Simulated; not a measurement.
# Be_Sr (−1) in a 54-atom cell of SrO (Fm-3m)

How does the lattice of SrO (Fm-3m) respond to Be_Sr at charge −1, and which states lie at the filling edge? The model is a cell of 54 host atoms with 1 Sr taken out and 1 Be put in.

Main program and level: unnamed code; plane-wave PAW DFT, r2SCAN and PBEsol; relaxation and single points of a defect supercell at fixed charge in a uniform background.

### 1. Starting point

The cell holds 54 atoms: 26 Sr, 27 O and 1 Be. Cell: a = 10.947 Å, b = 10.947 Å, c = 10.947 Å, α = 60.0°, β = 60.0°, γ = 60.0°. It derives from SrO (space group Fm-3m). Nearest the centre at fractional (0.500, 0.500, 0.500): Be27 at 0.00 Å, O30 at 2.58 Å, O36 at 2.58 Å, O52 at 2.58 Å, O48 at 2.58 Å, O46 at 2.58 Å, O34 at 2.58 Å, Sr11 at 3.65 Å. The cell carries charge −1.

Structure file:

```xyz
54
Lattice="0.0000 7.7404 7.7404 7.7404 0.0000 7.7404 7.7404 7.7404 0.0000" Properties=species:S:1:pos:R:3 pbc="T T T"
Sr    2.5801    2.5801    2.5801
O     0.0000    0.0000    0.0000
Sr    5.1603    5.1603    2.5801
O     2.5801    2.5801    0.0000
Sr    7.7404    7.7404    2.5801
O     5.1603    5.1603    0.0000
Sr    5.1603    2.5801    5.1603
O     2.5801    0.0000    2.5801
Sr    7.7404    5.1603    5.1603
O     5.1603    2.5801    2.5801
Sr   10.3205    7.7404    5.1603
O     7.7404    5.1603    2.5801
Sr    7.7404    2.5801    7.7404
O     5.1603    0.0000    5.1603
Sr   10.3205    5.1603    7.7404
O     7.7404    2.5801    5.1603
Sr   12.9007    7.7404    7.7404
O    10.3205    5.1603    5.1603
Sr    2.5801    5.1603    5.1603
O     0.0000    2.5801    2.5801
Sr    5.1603    7.7404    5.1603
O     2.5801    5.1603    2.5801
Sr    7.7404   10.3205    5.1603
O     5.1603    7.7404    2.5801
Sr    5.1603    5.1603    7.7404
O     2.5801    2.5801    5.1603
Be    7.7404    7.7404    7.7404
O     5.1603    5.1603    5.1603
Sr   10.3205   10.3205    7.7404
O     7.7404    7.7404    5.1603
Sr    7.7404    5.1603   10.3205
O     5.1603    2.5801    7.7404
Sr   10.3205    7.7404   10.3205
O     7.7404    5.1603    7.7404
Sr   12.9007   10.3205   10.3205
O    10.3205    7.7404    7.7404
Sr    2.5801    7.7404    7.7404
O     0.0000    5.1603    5.1603
Sr    5.1603   10.3205    7.7404
O     2.5801    7.7404    5.1603
Sr    7.7404   12.9007    7.7404
O     5.1603   10.3205    5.1603
Sr    5.1603    7.7404   10.3205
O     2.5801    5.1603    7.7404
Sr    7.7404   10.3205   10.3205
O     5.1603    7.7404    7.7404
Sr   10.3205   12.9007   10.3205
O     7.7404   10.3205    7.7404
Sr    7.7404    7.7404   12.9007
O     5.1603    5.1603   10.3205
Sr   10.3205   10.3205   12.9007
O     7.7404    7.7404   10.3205
Sr   12.9007   12.9007   12.9007
O    10.3205   10.3205   10.3205
```

Screening for the image-charge correction: ε∞ = 3.86, ε0 = 21.43, computed on the host (DFPT, PBEsol, on the r2SCAN cell), and a cell off the functional's own equilibrium shifts the ionic part.

The cell's shortest repeat is 10.9 Å.

The run is spin-polarised, with the moment locked to 1 μB.

### 2. Geometry, r2SCAN

Each atom starts 0.05 Å or so off its site in a random direction: a symmetric start keeps its symmetry, and would miss off-centre moves and Jahn–Teller distortions. Forces are taken at one point at (¼, ¼, ¼). The cell holds 1 electron more than the neutral one, with a uniform background that keeps it neutral on the whole. The electron count is odd, so at least one spin is unpaired; this run locks the moment at 1 μB.

Input file qm1_M1.relax/input.yaml:

```yaml
crystal:
  lattice:
    - [0.0, 2.58013597, 2.58013597]
    - [2.58013597, 0.0, 2.58013597]
    - [2.58013597, 2.58013597, 0.0]
  atoms:
    - { symbol: Sr, position: [0.5, 0.5, 0.5] }
    - { symbol: O, position: [0.0, 0.0, 0.0] }
  supercell: [3, 3, 3]
  defects: [{ substitution: { at: 26, symbol: Be } }]
total_charge: -1
basis:
  ecutwfc: 500
  xc_grid: 2
hamiltonian:
  xc: r2scan
  pseudopotentials: { kind: paw, paw: { folder: soft_1 } }
kpoints:
  mp_grid: { grid: [1, 1, 1], shift: [0.25, 0.25, 0.25] }
magnetization:
  spin_polarized: true
  initial_magnetization: 1
  spin_locking: { lock_magnetization: hard }
scf:
  occupations: { method: fixed }
  max_iter: 80
output:
  forces: true
  charged_corrections: { epsilon: 3.86, static_epsilon: 21.43 }
relax:
  f_tol: 0.02
  max_steps: 80
  random_displacement: { amplitude: 0.05, seed: 9895 }
checkpoint:
  write: "../qm1_M1.relax.run"
  compress: false
  write_wavefunctions: true
  write_every: 100000
```

Command:

```bash
$ dft run input.yaml --threads 4 --pin off --max-ram 15073MiB --backend cpu --events-out ev --progress --plain --runs-dir out
```

Numbers of over 12 decimals in the logs are rounded to 6 here.

What it wrote:

```text
[... repeated set-up lines and file paths are left out, and long positions are rounded to six places ...]
Warning: This run holds its total moment fixed (magnetization.spin_locking.lock_magnetization: hard) and mixes its density by anderson or broyden (scf.mixing.algorithm, typed or taken by auto). [...]
Engine: dft, aarch64-unknown-linux-gnu
Pseudopotentials: kind: paw
Pseudopotential: Sr, paw, valence charge 10, recommended cutoff 500 eV (meta_gga), soft_1/Sr.paw
Pseudopotential: O, paw, valence charge 6, recommended cutoff 500 eV (meta_gga), soft_1/O.paw
Pseudopotential: Be, paw, valence charge 2, recommended cutoff 500 eV (meta_gga), soft_1/Be.paw
Functional definition: r2SCAN
  parameter k0 = 0.174
  parameter k1 = 0.065
  parameter a1 = 4.9479
  exchange = r2scan_x(k0 = k0, k1 = k1, a1 = a1)
  correlation = r2scan_c
Crystal: 54 atoms, lattice volume = 927.516 Å³
Basis set: ecut = 500 eV, 23505 PW (Γ), exchange–correlation on 160×160×160 points (8 copies of the dense FFT grid, shifted against one another)
Bands: 267, of which v1, the nominal top of the filled ones, is band 213 counted from 1 (212 counted from 0)
Symmetry: 1 space group operations
k-points: 1
Non-local potential: Sr, projectors of the file, l = 0: 3, l = 1: 2, l = 2: 2
Non-local potential: O, projectors of the file, l = 0: 2, l = 1: 2, l = 2: 1
Non-local potential: Be, projectors of the file, l = 0: 2, l = 1: 2, l = 2: 1
PAW form: soft (Blöchl's): semilocal exchange-correlation on the pseudo side does not see the compensation charge
PAW frozen core: Sr, regenerated for the run's functional (the file was generated under x = pbe(κ = 0.804, μ = 0.219515), c = pbe(β = 0.066725))
PAW frozen core: O, regenerated for the run's functional (the file was generated under x = pbe(κ = 0.804, μ = 0.219515), c = pbe(β = 0.066725))
PAW frozen core: Be, regenerated for the run's functional (the file was generated under x = pbe(κ = 0.804, μ = 0.219515), c = pbe(β = 0.066725))
PAW one-centre angular grid: Sr, 302 points (default); XC on 160 Gauss nodes
PAW one-centre angular grid: O, 302 points (default); XC on 160 Gauss nodes
PAW one-centre angular grid: Be, 302 points (default); XC on 224 Gauss nodes
Initial density: superposition of atomic densities (chi_scale 0.1, normalization cell, long waves kept (reshape's long-wave potential 0.22 eV rms))
Starting moments: Σ|m| = 1 μB on 54 of 54 sites
Initial wavefunctions: pseudopotential atomic-orbital guess
Functional: x = r2scan, c = r2scan; τ floored in thin density (d = 2e-4 eV/Å³)
SCF iter   1: F=—  HF=-107956.169288 eV  |F-HF|=—  |Δ(HF+E_count)|=         —  Δρ=3.98e-2 (↑3.98e-2 ↓3.91e-2)  dr2=5.74e1  dr2_τ=4.98e-1  dr2_m=8.57e-3  M=1.000 μB ∫|m|=1.013 μB  β_m=1.20  ethr=3.10e-3  ⟨swp⟩=14.0  Hψ=3710  notcnv=0  defer=106
preconditioner: auto → Resta (q_TF=auto, 2.396 Å⁻¹)  ε∞=3.2  [insulator: Δε(μ)=0.041 eV  Ē_g=15.854 eV  n_scr=180 (ndim 8)  ℏωp=23.5 eV  f_vac=0.000  ε∞_Penn≈3.2]
spin=Collinear: Resta preconditioning applied to the charge; magnetization (m = ρ↑ − ρ↓) channel mixes plain (no charge-response kernel on spin).
SCF iter   2: F=—  HF=-107950.728649 eV  |F-HF|=—  |Δ(HF+E_count)|=    5.44e0  Δρ=1.61e-2 (↑1.61e-2 ↓1.60e-2)  dr2=1.37e1  dr2_τ=1.95e-1  dr2_m=6.84e-4  M=1.000 μB ∫|m|=1.087 μB  β_m=1.20  ethr=3.10e-3  ⟨swp⟩=4.0  Hψ=1115  notcnv=0  defer=101  κ⁻¹=1.0e0(r=1)
SCF iter   3: F=—  HF=-107950.180545 eV  |F-HF|=—  |Δ(HF+E_count)|=   5.48e-1  Δρ=1.01e-2 (↑9.74e-3 ↓1.01e-2)  dr2=4.47e0  dr2_τ=3.36e-2  dr2_m=3.00e-2  M=1.000 μB ∫|m|=1.075 μB  β_m=1.20  ethr=3.10e-3  ⟨swp⟩=3.0  Hψ=585  notcnv=0  defer=102  κ⁻¹=8.4e-2(r=2)
SCF iter   4: F=—  HF=-107951.405383 eV  |F-HF|=—  |Δ(HF+E_count)|=    1.22e0  Δρ=5.86e-3 (↑5.86e-3 ↓5.63e-3)  dr2=1.40e0  dr2_τ=1.09e-2  dr2_m=1.08e-2  M=1.000 μB ∫|m|=1.187 μB  β_m=1.20  ethr=1.05e-3  ⟨swp⟩=3.0  Hψ=613  notcnv=0  defer=103  κ⁻¹=1.2e-2(r=3)
SCF iter   5: F=—  HF=-107951.748263 eV  |F-HF|=—  |Δ(HF+E_count)|=   3.43e-1  Δρ=3.01e-3 (↑2.43e-3 ↓3.01e-3)  dr2=2.32e-1  dr2_τ=3.18e-3  dr2_m=6.53e-3  M=1.000 μB ∫|m|=1.148 μB  β_m=1.20  ethr=3.29e-4  ⟨swp⟩=3.5  Hψ=907  notcnv=0  defer=102  κ⁻¹=5.2e-3(r=4)
SCF iter   6: F=—  HF=-107951.819125 eV  |F-HF|=—  |Δ(HF+E_count)|=   7.09e-2  Δρ=1.25e-3 (↑1.23e-3 ↓1.25e-3)  dr2=4.85e-2  dr2_τ=6.96e-4  dr2_m=4.18e-4  M=1.000 μB ∫|m|=1.095 μB  β_m=1.20  ethr=5.45e-5  ⟨swp⟩=3.5  Hψ=680  notcnv=0  defer=105  κ⁻¹=1.3e-3(r=5)
SCF iter   7: F=—  HF=-107951.831340 eV  |F-HF|=—  |Δ(HF+E_count)|=   1.22e-2  Δρ=5.88e-4 (↑5.76e-4 ↓5.88e-4)  dr2=9.40e-3  dr2_τ=1.64e-4  dr2_m=1.44e-4  M=1.000 μB ∫|m|=1.086 μB  β_m=1.20  ethr=1.14e-5  ⟨swp⟩=4.0  Hψ=679  notcnv=0  defer=105  κ⁻¹=1.5e-4(r=6)
SCF iter   8: F=—  HF=-107951.837091 eV  |F-HF|=—  |Δ(HF+E_count)|=   5.75e-3  Δρ=2.62e-4 (↑2.50e-4 ↓2.62e-4)  dr2=1.94e-3  dr2_τ=3.41e-5  dr2_m=3.16e-5  M=1.000 μB ∫|m|=1.091 μB  β_m=1.20  ethr=2.21e-6  ⟨swp⟩=2.5  Hψ=608  notcnv=0  defer=105  κ⁻¹=5.0e-5(r=7)
SCF iter   9: F=—  HF=-107951.838090 eV  |F-HF|=—  |Δ(HF+E_count)|=   9.99e-4  Δρ=1.08e-4 (↑9.82e-5 ↓1.08e-4)  dr2=4.13e-4  dr2_τ=5.72e-6  dr2_m=1.11e-5  M=1.000 μB ∫|m|=1.093 μB  β_m=1.20  ethr=4.57e-7  ⟨swp⟩=3.5  Hψ=870  notcnv=0  defer=105  κ⁻¹=5.4e-6(r=8)
SCF iter  10: F=—  HF=-107951.838253 eV  |F-HF|=—  |Δ(HF+E_count)|=   1.63e-4  Δρ=5.06e-5 (↑5.06e-5 ↓4.95e-5)  dr2=5.00e-5  dr2_τ=1.62e-6  dr2_m=1.07e-6  M=1.000 μB ∫|m|=1.090 μB  β_m=1.20  ethr=9.71e-8  ⟨swp⟩=3.0  Hψ=684  notcnv=0  defer=105  κ⁻¹=9.8e-6(r=8)
SCF iter  11: F=—  HF=-107951.838289 eV  |F-HF|=—  |Δ(HF+E_count)|=   3.54e-5  Δρ=2.66e-5 (↑2.66e-5 ↓2.59e-5)  dr2=1.37e-5  dr2_τ=3.63e-7  dr2_m=1.48e-7  M=1.000 μB ∫|m|=1.090 μB  β_m=1.20  ethr=1.18e-8  ⟨swp⟩=3.5  Hψ=866  notcnv=0  defer=105  κ⁻¹=3.5e-6(r=8)
SCF iter  12: F=—  HF=-107951.838295 eV  |F-HF|=—  |Δ(HF+E_count)|=   6.54e-6  Δρ=1.37e-5 (↑1.37e-5 ↓1.34e-5)  dr2=3.78e-6  dr2_τ=1.01e-7  dr2_m=8.16e-8  M=1.000 μB ∫|m|=1.090 μB  β_m=1.20  ethr=2.35e-9  ⟨swp⟩=5.0  Hψ=1556  notcnv=0  κ⁻¹=2.9e-6(r=8)
SCF iter  13: F=-107951.838297 eV  HF=-107951.838297 eV  |F-HF|=1.45e-7  |Δ(HF+E_count)|=   2.29e-6  Δρ=4.43e-6 (↑3.84e-6 ↓4.43e-6)  dr2=3.63e-7  dr2_τ=9.46e-9  dr2_m=3.18e-8  M=1.000 μB ∫|m|=1.090 μB  ethr=8.88e-10  ⟨swp⟩=4.0  Hψ=1388  notcnv=0
SCF 1 converged in 13 iterations: F = -107951.838297 eV  dr2 = 3.63e-7
  greatest PAW one-centre occupation: 0.989 electrons in one spin orbital (limit 2), on the Sr atom at site 36 (counted from 0), in its partial waves of l = 0
[...]
SCF iter   3: F=—  HF=-107954.926080 eV  |F-HF|=—  |Δ(HF+E_count)|=   4.85e-5  Δρ=4.35e-5 (↑4.35e-5 ↓4.33e-5)  dr2=3.91e-5  dr2_τ=7.86e-7  dr2_m=2.70e-8  M=1.000 μB ∫|m|=1.062 μB  β_m=1.20  ethr=2.81e-8  ⟨swp⟩=2.5  Hψ=753  notcnv=0  defer=98  κ⁻¹=2.3e-2(r=2)
SCF iter   4: F=—  HF=-107954.927836 eV  |F-HF|=—  |Δ(HF+E_count)|=   1.76e-3  Δρ=1.20e-5 (↑1.17e-5 ↓1.20e-5)  dr2=4.19e-6  dr2_τ=6.43e-8  dr2_m=2.03e-8  M=1.000 μB ∫|m|=1.062 μB  β_m=1.20  ethr=9.21e-9  ⟨swp⟩=2.0  Hψ=811  notcnv=0  defer=96  κ⁻¹=1.5e-3(r=3)
SCF iter   5: F=—  HF=-107954.927837 eV  |F-HF|=—  |Δ(HF+E_count)|=   1.06e-6  Δρ=5.65e-6 (↑5.65e-6 ↓5.61e-6)  dr2=1.08e-6  dr2_τ=1.26e-8  dr2_m=2.19e-9  M=1.000 μB ∫|m|=1.062 μB  β_m=1.20  ethr=9.86e-10  ⟨swp⟩=2.0  Hψ=811  notcnv=0  defer=96  κ⁻¹=2.9e-4(r=4)
SCF iter   6: F=—  HF=-107954.927837 eV  |F-HF|=—  |Δ(HF+E_count)|=   1.77e-7  Δρ=2.50e-6 (↑2.36e-6 ↓2.50e-6)  dr2=2.05e-7  dr2_τ=2.82e-9  dr2_m=1.45e-9  M=1.000 μB ∫|m|=1.062 μB  β_m=1.20  ethr=2.55e-10  ⟨swp⟩=2.0  Hψ=811  notcnv=0  defer=96  κ⁻¹=7.3e-5(r=5)
SCF iter   7: F=—  HF=-107954.927838 eV  |F-HF|=—  |Δ(HF+E_count)|=   6.08e-8  Δρ=1.14e-6 (↑1.14e-6 ↓1.08e-6)  dr2=2.74e-8  dr2_τ=6.00e-10  dr2_m=4.97e-10  M=1.000 μB ∫|m|=1.062 μB  β_m=1.20  ethr=2.35e-11  ⟨swp⟩=4.5  Hψ=1556  notcnv=0  κ⁻¹=2.0e-5(r=6)
SCF iter   8: F=-107954.927838 eV  HF=-107954.927838 eV  |F-HF|=3.45e-9  |Δ(HF+E_count)|=   8.72e-9  Δρ=7.37e-7 (↑7.30e-7 ↓7.37e-7)  dr2=1.15e-8  dr2_τ=2.24e-10  dr2_m=3.68e-11  M=1.000 μB ∫|m|=1.062 μB  ethr=6.45e-12  ⟨swp⟩=3.0  Hψ=1129  notcnv=0
SCF 14 converged in 8 iterations: F = -107954.927838 eV  dr2 = 1.15e-8
relax step  14: F+E_penalty+E_count = -107954.92783752 eV  Δ(F+E_penalty+E_count) = -3.342e-4 eV  max|allowed force component| = 1.795e-3 eV/Å  Δτ_max = 0.0056 Å  (8 SCF iters, accepted)
NSCF: frozen V_eff on 1 k-points
the band table was solved once a step of the walk had ended and its energy, with any forces and stress, was formed, with the checks that follow a solve (2845 applications of the Hamiltonian). They found nothing against the state; [...]
iter 1 solved again at ethr=2.72e-12 eV; its pass at ethr=3.10e-3 eV (dr2=1.16e-8 eV) is discarded
SCF iter   1: F=—  HF=-107954.927838 eV  |F-HF|=—  |Δ(HF+E_count)|=         —  Δρ=7.36e-7 (↑7.30e-7 ↓7.36e-7)  dr2=1.14e-8  dr2_τ=2.23e-10  dr2_m=3.65e-11  M=1.000 μB ∫|m|=1.062 μB  β_m=1.20  ethr=2.72e-12  ⟨swp⟩=2.0  Hψ=1843  notcnv=0
SCF iter   2: F=-107954.927838 eV  HF=-107954.927838 eV  |F-HF|=2.71e-9  |Δ(HF+E_count)|=   1.94e-9  Δρ=5.39e-7 (↑5.39e-7 ↓5.38e-7)  dr2=6.53e-9  dr2_τ=1.21e-10  dr2_m=2.57e-12  M=1.000 μB ∫|m|=1.062 μB  ethr=2.68e-12  ⟨swp⟩=2.0  Hψ=915  notcnv=0
SCF 15 converged in 2 iterations: F = -107954.927838 eV  dr2 = 6.53e-9
NSCF: frozen V_eff on 1 k-points
the band table was solved once a step of the walk had ended and its energy, with any forces and stress, was formed, with the checks that follow a solve (1910 applications of the Hamiltonian). They found nothing against the state; [...]
SCF converged after 2 iterations
Stability not checked: this state was not tested for a lower state beside it, because the mixer in use, unlike msr1, does not test its closes by its own steps (another_mixer; see scf.mixing.algorithm and scf.lower_state_search)
Magnetization: 1.0000 μB (213.0000 up, 212.0000 down)
Absolute magnetization: 1.0632 μB (∫|ρ↑−ρ↓|, with the PAW one-centre terms)
Spin contamination: 0.0045 ħ² per cell (⟨S²⟩ above its minimum at these occupations)
Per-site moments (μB) at R_I (Å): [(0.000450652, 1.062515), (0.0047903, 1.028831), (0.000388204, 1.059260), [... 51 left out ...]
Free energy (F): -107954.927838 eV
Harris-Foulkes:  -107954.927838 eV  (|F-HF|=2.71e-9)
Internal energy: -107954.927838 eV  (E = F + TS)
E sigma→0 (E₀):  -107954.927838 eV
Fermi energy:    10.926578 (↑ 10.926578, ↓ 7.360213) eV
--- Per-component energies (eV) ---
  E_band       = -1970.559119
  E_kinetic    = 10748.611638
  E_local      = -24155.614588  (includes V_loc(G=0)·N_el)
  E_nonlocal   = 7450.137468
  E_hartree    = 6605.297435
  E_xc         = -6288.257677
  E_vxc        = -7307.592551  (∫ρ·V_xc dr)
  E_paw        = -75009.866131  (= ΣΔE_a)
  E_vpaw       = -2336.738602  (= ΣTr[D̂ρ^β])
  E_aug_tail   = 0.007258  (compensation charges beyond the density's cutoff)
  E_vtau       = 420.035374  (kinetic-family band-sum trace: ∫τ·v_τ [+ j·A + Jᵃ·Aᵃ] dr)
  E_ewald      = -27300.571861
  E_core_change = -4.671379  (= ΣΔE_core)
  E_smearing   = -0.000000  (= −TS)
  E_closure    = 0.000000  (closes the sum)
  E_deformation_potential = -18.148275  (in the stress; not in F)
  Σ components = -107954.927838   (vs F -107954.927838, Δ=0.00e0)
--- Forces (eV/Å), atoms counted from 1 ---
  atom   1  Sr     0.00016008    -0.00025663    -0.00067859
  atom   2  O      0.00025487    -0.00040903     0.00014887
  [... 6 atoms left out ...]
  atom   9  Sr     0.00007220     0.00107489     0.00134762
  [... 1 atom left out ...]
  atom  11  Sr     0.00072900    -0.00024302    -0.00039139
  [... 3 atoms left out ...]
  atom  15  Sr    -0.00143067     0.00107113     0.00017516
  [... 11 atoms left out ...]
  atom  27  Be    -0.00074015     0.00030539     0.00057938
  [... 2 atoms left out ...]
  atom  30  O      0.00060926     0.00003904    -0.00061967
  [... 3 atoms left out ...]
  atom  34  O      0.00063660    -0.00037967    -0.00016770
  [... 1 atom left out ...]
  atom  36  O      0.00112911    -0.00023021    -0.00007583
  [... 9 atoms left out ...]
  atom  46  O     -0.00131480     0.00027306     0.00022488
  [... 1 atom left out ...]
  atom  48  O     -0.00024852    -0.00002436    -0.00057471
  [... 3 atoms left out ...]
  atom  52  O     -0.00023097     0.00039952     0.00082629
  [... 2 atoms left out ...]
  max |Σ_I F_I| component: 6.24e-3 eV/Å
--- Charged-cell corrections in eV (Makov–Payne, q = -1.000 e, ε = 21.430) ---
  F (periodic)     = -107954.927838  (uncorrected; the corrections below are reported, never added to it)
  E_corr1          = +0.099502  (monopole, q²α_M/2εL)
  F Makov-Payne    = -107954.828335  (F + E_corr1; no measured alignment; for a localised charge, not one spread in a band: unchecked)
  no potential alignment in this run, which stands beside a crystal: run the host's input off dft write-host-input, and read the two finished runs by dft place-levels (neither reads a slab, a wire or a sheet, whose cell leaves a vacuum)
--- Band table (eV) ---
  k-point 0 ↑: bands = ["-26.3831", "-26.3565", "-26.3105", "-26.2933", [... 259 left out ...] "15.2145", "15.3374", "15.3377", "15.5398"]
  k-point 0 ↓: bands = ["-26.3794", "-26.3528", "-26.3094", "-26.2923", [... 259 left out ...] "15.2290", "15.3493", "15.3522", "15.5491"]
--- Relaxed structure (14 steps of the walk, 13 accepted, 0 SCFs on fresh bases) ---
  F+E_penalty+E_count = -107954.92783752 eV   max|allowed force component| = 1.795e-3 eV/Å
  atoms:
    - { symbol: Sr, position: [0.167287, 0.165893, 0.166429] }
    - { symbol: O, position: [0.015532, -0.000553, -2.8443152592183205e-5] }
    [... 6 atoms left out ...]
    - { symbol: Sr, position: [0.150885, 0.499553, 0.500068] }
    [... 1 atom left out ...]
    - { symbol: Sr, position: [0.166196, 0.508272, 0.829935] }
    [... 3 atoms left out ...]
    - { symbol: Sr, position: [0.166139, 0.829460, 0.508791] }
    [... 11 atoms left out ...]
    - { symbol: Be, position: [0.411751, 0.499534, 0.500061] }
    [... 2 atoms left out ...]
    - { symbol: O, position: [0.343394, 0.371780, 0.628074] }
    [... 3 atoms left out ...]
    - { symbol: O, position: [0.343399, 0.627542, 0.372313] }
    [... 1 atom left out ...]
    - { symbol: O, position: [0.314872, 0.683911, 0.684415] }
    [... 9 atoms left out ...]
    - { symbol: O, position: [0.684279, 0.314713, 0.315214] }
    [... 1 atom left out ...]
    - { symbol: O, position: [0.687135, 0.312484, 0.687208] }
    [... 3 atoms left out ...]
    - { symbol: O, position: [0.687116, 0.686654, 0.313038] }
    [... 2 atoms left out ...]
```

The job ended after 11 min (4 threads of Arm Neoverse V1, shared host; peak memory 3.8 GiB).

Relaxation path:

```
step  energy less that of the first step (eV)  largest force component (eV/Å)
   1                                   0.0000                          1.1292
   2                                   0.1241                          1.5551
   3                                  -0.8839                          0.2706
   4                                  -0.9779                          0.3124
   5                                  -1.1495                          0.6821
   6                                  -1.4724                          1.1367
   7                                  -1.9603                          1.4729
   8                                  -2.5822                          1.2912
   9                                  -2.9863                          0.8721
  10                                  -3.0211                          0.5470
  11                                  -3.0226                          0.3618
  12                                  -3.0861                          0.0680
  13                                  -3.0892                          0.0261
  14                                  -3.0895                          0.0018
```

Relaxation step 2 was tried and not accepted.

The atoms that moved most (Å, from the sites as typed, ahead of the random displacement, the mean shift of all atoms taken out):

```
atom      dx      dy      dz  length
Be27   0.000  -0.681  -0.681   0.963
 O34   0.002   0.381  -0.219   0.440
 O30   0.002  -0.219   0.381   0.440
 O48   0.001   0.319   0.003   0.319
 O52   0.001   0.003   0.319   0.319
 O46  -0.281  -0.002  -0.002   0.281
 O36   0.274  -0.004  -0.004   0.275
  O2  -0.001   0.122   0.122   0.172
```

The largest force component ends at 0.0018 eV/Å, within the tolerance of 0.02 eV/Å. The energy fell by 3.09 eV, counted from the randomly displaced start.

Neighbours of Be27 at the end:

| atom | distance (Å) |
| --- | --- |
| O34 | 1.587 |
| O30 | 1.587 |
| Sr9 | 2.855 |
| O36 | 3.011 |
| O46 | 3.018 |
| Sr21 | 3.264 |
| Sr25 | 3.264 |
| Sr11 | 3.264 |
| Sr15 | 3.265 |

(Continued in part 2 of 2.)

[Logs are printed without paths, hosts, clocks, repeated set-up lines and the standing remarks that a program may print on its own settings, such as how far it seeks lower states.]

[Hosts, paths, dates, database ids (printed as entryN), source tags and the programs' standing remarks are cut or masked in the printed files.]

[A defect's name tells the site on which it was built; relaxed atoms can leave that site.]

[For some hosts the program warned that the k-mesh of the response run may be too coarse for force constants and the static dielectric constant; such warnings are not shown here.]
